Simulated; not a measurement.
# NaNiTe2: how far a computed U hangs on its recipe

Linear response gives U from how a shell's filling answers a small shift of its potential. The runs below do this for NaNiTe2.

Main program and level: unnamed code; functionals named at each step; plane waves, U on orthogonalised atomic orbitals unless named otherwise, collinear spin, no spin–orbit coupling.

Most raw output is cut from this account.

In doubt: warnings of the run leave room for a lower electronic state (step 8), so energies may not be the lowest and differences between runs may mislead.

### 1. The starting structure

The structure is monoclinic, space group C2/m (No. 12). The conventional cell has a = 6.731 Å, b = 3.711 Å, c = 8.099 Å, α = 90.00°, β = 105.94°, γ = 90.00°. Na has 6 Te at 3.22 to 3.23 Å nearest. Nearest to Ni lie 6 Te at 2.63 to 2.76 Å. Nearest to Te lie 3 Ni at 2.63 to 2.76 Å and 3 Na at 3.22 to 3.23 Å. invented: NaVS2 (R-3m) with Ni for V, Te for S. Farther neighbours and most contacts between anions are not listed.

This cell was built for the study (invented: NaVS2 (R-3m) with Ni for V, Te for S), not taken from an experiment; the compound need not form in this structure.

The cell was relaxed beforehand under PBEsol with U = 7.2 eV on Ni d, ortho-atomic projectors, from parallel moments.

### 2. The magnetic state

The response depends on the magnetic state, so a state is chosen first, with a typed U.

One start converged, under PBE with U = 6.12 eV on Ni d, ortho-atomic projectors.

Input file input.yaml:

```yaml
crystal:
  lattice:
    - [1.935159354, 1.117264774, 7.784513145]
    - [-1.907361261, 1.041555475, 7.788944576]
    - [-0.051667129, -2.172601044, 7.788944576]
  atoms:
    - { symbol: Na, position: [0.5, 0.5, 0.5] }
    - { symbol: Ni, position: [0.0, 0.0, 0.0], spin: 2.0 }
    - { symbol: Te, position: [0.250057526, 0.276919802, 0.276919802] }
    - { symbol: Te, position: [0.749942474, 0.723080198, 0.723080198] }
magnetization:
  spin_polarized: true
kpoints:
  mp_grid: { grid: [8, 8, 8] }
hamiltonian:
  xc: pbe
  hubbard:
    sites: [{ species: Ni, l: d, u_eff: 6.12 }]
    projectors: ortho-atomic
scf:
  occupations: { method: fermi_dirac, width: 0.05 }
output:
  eigenvalues: true
```

Launch:

```console
dft run input.yaml --threads 4 --pin off --max-ram 8192MiB --backend cpu --events-out ev --progress --plain --runs-dir out
```

It took 4.7 min on 4 threads of Arm Neoverse V1, shared host; peak memory 4.4 GiB.

Spin moment in the sphere by atom:

```
atom  spin moment in the sphere (μB)
 Na1                            0.03
 Ni2                            1.04
 Te3                           -0.01
 Te4                           -0.01
```

### 3. PBE

A run without U, to see what the plain functional makes of this start.

input.yaml, as its differences from that of step 2:

```diff
@@ -7,3 +7,3 @@
     - { symbol: Na, position: [0.5, 0.5, 0.5] }
-    - { symbol: Ni, position: [0.0, 0.0, 0.0], spin: 2.0 }
+    - { symbol: Ni, position: [0.0, 0.0, 0.0], spin: 1.1 }
     - { symbol: Te, position: [0.250057526, 0.276919802, 0.276919802] }
@@ -13,8 +13,5 @@
 kpoints:
-  mp_grid: { grid: [8, 8, 8] }
+  mp_grid: { grid: [8, 9, 9] }
 hamiltonian:
   xc: pbe
-  hubbard:
-    sites: [{ species: Ni, l: d, u_eff: 6.12 }]
-    projectors: ortho-atomic
 scf:
```

Run time: 95 s. Hardware: 4 threads; peak memory 2.9 GiB.

Read from the output:

| Property | Result |
| --- | --- |
| magnetization | 0 μB |
| final state | non-magnetic |
| largest moment | 0 μB |

### 4. Another input

The input is changed on purpose, to see how the run answers a poor choice.

The cell differs from that of the last finished run.

input.yaml, the sections that differ from step 3:

```yaml
crystal:
  lattice:
    - [3.65692114, 2.1113244, 14.71059767]
    - [-3.60439036, 1.96825457, 14.71897186]
    - [-0.09763672, -4.1056209, 14.71897186]
  atoms:
    - { symbol: Na, position: [0.5, 0.5, 0.5] }
    - { symbol: Ni, position: [0.0, 0.0, 0.0], spin: 1.1 }
    - { symbol: Te, position: [0.250057526, 0.276919802, 0.276919802] }
    - { symbol: Te, position: [0.749942474, 0.723080198, 0.723080198] }
scf:
  occupations: { method: fermi_dirac, width: 0.05 }
  max_iter: 75
# magnetization, kpoints, hamiltonian, output: as in step 3
```

The job ended after 4 min (4 threads; peak memory 4.9 GiB).

The run was stopped unfinished when the time set aside for it ran out, so what it printed is not taken as a result.

### 5. PBE, one cell

The cheapest recipe shifts the site in the one cell.

Input file input.yaml:

```yaml
crystal:
  lattice:
    - [1.935159354, 1.117264774, 7.784513145]
    - [-1.907361261, 1.041555475, 7.788944576]
    - [-0.051667129, -2.172601044, 7.788944576]
  atoms:
    - { symbol: Na, position: [0.5, 0.5, 0.5] }
    - { symbol: Ni, position: [0.0, 0.0, 0.0], spin: 1.1 }
    - { symbol: Te, position: [0.250057526, 0.276919802, 0.276919802] }
    - { symbol: Te, position: [0.749942474, 0.723080198, 0.723080198] }
magnetization:
  spin_polarized: true
kpoints:
  mp_grid: { grid: [5, 6, 6] }
hamiltonian:
  xc: pbe
  hubbard:
    sites: [{ species: Ni, l: d, u_eff: linear-response }]
    projectors: ortho-atomic
scf:
  occupations: { method: fermi_dirac, width: 0.05 }
output:
  eigenvalues: true
```

Run time: 3.7 min. Hardware: 4 threads; peak memory 1.8 GiB; 14 min of CPU time.

Site by site:

```
site  electrons  χ₀ (1/eV)  χ (1/eV)  U (eV)
 Ni2      8.886    -0.4617  -0.09951    7.88
```

For Ni2 the on-site elements alone give 1/χ₀ − 1/χ = 7.88 eV, the inverses of the full matrices 7.88 eV, and the program reports 7.88 eV. The state, moments and gap printed next belong to the closing SCF at this U.

Read from the output:

```yaml
magnetization: 1.132 μB
final_state: ferromagnetic
largest_moment: 1.051 μB
```

U on Ni is 7.88 eV. All images of the site are shifted together here, so the value is not converged.

The run lost its typed moments on the way, so U belongs to another state than the closing one.

The run warns that the state on which the response was measured is in doubt.

### 6. PBE, q-mesh 2×2×2

A mesh of wavevectors stands for a supercell in which the shifted site is farther from its images.

input.yaml, as its differences from that of step 5:

```diff
@@ -13,3 +13,3 @@
 kpoints:
-  mp_grid: { grid: [5, 6, 6] }
+  mp_grid: { grid: [6, 6, 6] }
 hamiltonian:
@@ -19,2 +19,3 @@
     projectors: ortho-atomic
+    lr: { qmesh: [2, 2, 2] }
 scf:
```

The job ended after 6.7 min (4 threads; peak memory 2.1 GiB; 26 min of CPU time).

The response of each shell:

```
site  electrons  χ₀ (1/eV)  χ (1/eV)  U (eV)
 Ni2      8.867    -0.9002   -0.1653    5.31
```

For Ni2 the on-site elements alone give 1/χ₀ − 1/χ = 4.94 eV, the inverses of the full matrices 5.68 eV, and the program reports 5.31 eV, after an interpolation towards a dense mesh that it makes on unshifted meshes and on single cells of several shells. The state, moments and gap printed next belong to the closing SCF at this U.

Read from the output:

* magnetization: 1.438 μB
* final state: ferromagnetic
* largest moment: 1.099 μB

U on Ni is 5.31 eV here against 7.88 eV (-33 %) in the run that differs in the way the response is sampled and in its k-mesh (PBE, one cell), at 1.8 times its CPU time. The responses were measured on unlike states (chosen order against moments lost), so the shift is not from that alone. Only one of the two values carries the program's interpolation, which is part of the difference.

### 7. PBE, shifted q-mesh 2×2×2

A mesh of wavevectors stands for a supercell in which the shifted site is farther from its images; shifted off q = 0, it leaves out the wavevector at which all images move together.

input.yaml, as its differences from that of step 6:

```diff
@@ -13,3 +13,3 @@
 kpoints:
-  mp_grid: { grid: [6, 6, 6] }
+  mp_grid: { grid: [8, 8, 8] }
 hamiltonian:
@@ -19,3 +19,3 @@
     projectors: ortho-atomic
-    lr: { qmesh: [2, 2, 2] }
+    lr: { qmesh: [2, 2, 2], qmesh_shift: [0.5, 0.5, 0.5] }
 scf:
```

It took 7.6 min on 4 threads; peak memory 5.6 GiB.

The run was stopped unfinished when the time set aside for it ran out, so what it printed is not taken as a result.

### 8. PBE, one cell, self-consistent

The one-shot value comes from a state without U, which may be far from the corrected one. Cycling feeds each U back until it stands.

input.yaml, the sections that differ from step 7:

```yaml
kpoints:
  mp_grid: { grid: [5, 6, 6] }
hamiltonian:
  xc: pbe
  hubbard:
    sites: [{ species: Ni, l: d, u_eff: self-consistent }]
    projectors: ortho-atomic
    lr: { max_cycles: 12 }
# crystal, magnetization, scf, output: as in step 7
```

Run time: 3.4 min. Hardware: 4 threads; peak memory 1.8 GiB.

U by cycle:

```
cycle  U put in (eV)  largest change (eV)
    1              0                  7.9
    2           7.89                 0.95
    3           8.84                 0.14
    4           8.97                0.018
    5           8.99               0.0023
```

Bare and screened response, and U:

```
site  electrons  χ₀ (1/eV)  χ (1/eV)  U (eV)
 Ni2      9.101    -0.3430  -0.08396    8.99
```

For Ni2 the on-site elements alone give 1/χ₀ − 1/χ = 8.99 eV, the inverses of the full matrices 8.99 eV, and the program reports 8.99 eV. The state, moments and gap printed next belong to the closing SCF at this U.

Numbers from this step:

```yaml
magnetization: 1.018 μB
final_state: ferromagnetic
largest_moment: 1.015 μB
```

U on Ni is 8.99 eV here against 7.88 eV (+14 %) in the run that differs in self-consistency alone (PBE, one cell), at 0.92 times its CPU time. Both come from one cell, whose images are shifted too.

The run lost its typed moments on the way, so U belongs to another state than the closing one.

The run warns that the state on which the response was measured is in doubt.

### 9. Comparison

3 further runs (PBE, q-mesh 2×2×2, with V, PBE, q-mesh 2×2×2, with ligand U and PBE, q-mesh 2×2×2, atomic projectors) did not converge, ran out of time or were refused, and are not shown.

```
                           run  k-mesh  state of the response  U(Ni) (eV)  largest moment at that U (μB)  CPU time
                           PBE   8×9×9                      -           0                           0.00   6.2 min
                 PBE, one cell   5×6×6           moments lost        7.88                           1.05    14 min
             PBE, q-mesh 2×2×2   6×6×6           chosen order        5.31                           1.10    26 min
PBE, one cell, self-consistent   5×6×6           moments lost        8.99                           1.01    13 min
```

### 10. What came out

| Quantity | Value |
| --- | --- |
| U(Ni), one-shot value on the finest mesh | 5.31 eV |
| U(Ni), self-consistent (one cell) | 8.99 eV |
| range of U(Ni) over these recipes | 5.31 to 8.99 eV |

Linear response puts U for Ni in NaNiTe2 at 5.3 eV (PBE, q-mesh 2×2×2), and the recipes tried spread from 5.3 to 9.0 eV. The cheapest one-shot value (PBE, one cell) is 7.88 eV and that on the finest mesh (PBE, q-mesh 2×2×2) 5.31 eV, +48 % apart, at 1.8 times the CPU time. Iterating U to self-consistency took 5 cycles and ends at 8.99 eV, against 7.88 eV in one shot on the same sampling. The cycles lost the typed moments, so this value belongs to another state. Runs that lost their moments belong to another state, which is part of the spread. The magnetic states on which the responses were measured: moments lost and chosen order; 1 start finished among the 3 run to choose the order.

[Logs and program files are shortened in this print: banners, set-up blocks, solver, clock and traceback lines can be left out without a mark of their own.]

[Logs are printed without paths, hosts, clocks, repeated set-up lines and the standing remarks that a program may print on its own settings, such as how far it seeks lower states.]

[Hosts, paths, dates, database ids (printed as entryN), source tags and the programs' standing remarks are cut or masked in the printed files.]

[Where a cell is said to come from a database of computed structures, the database is the Materials Project.]
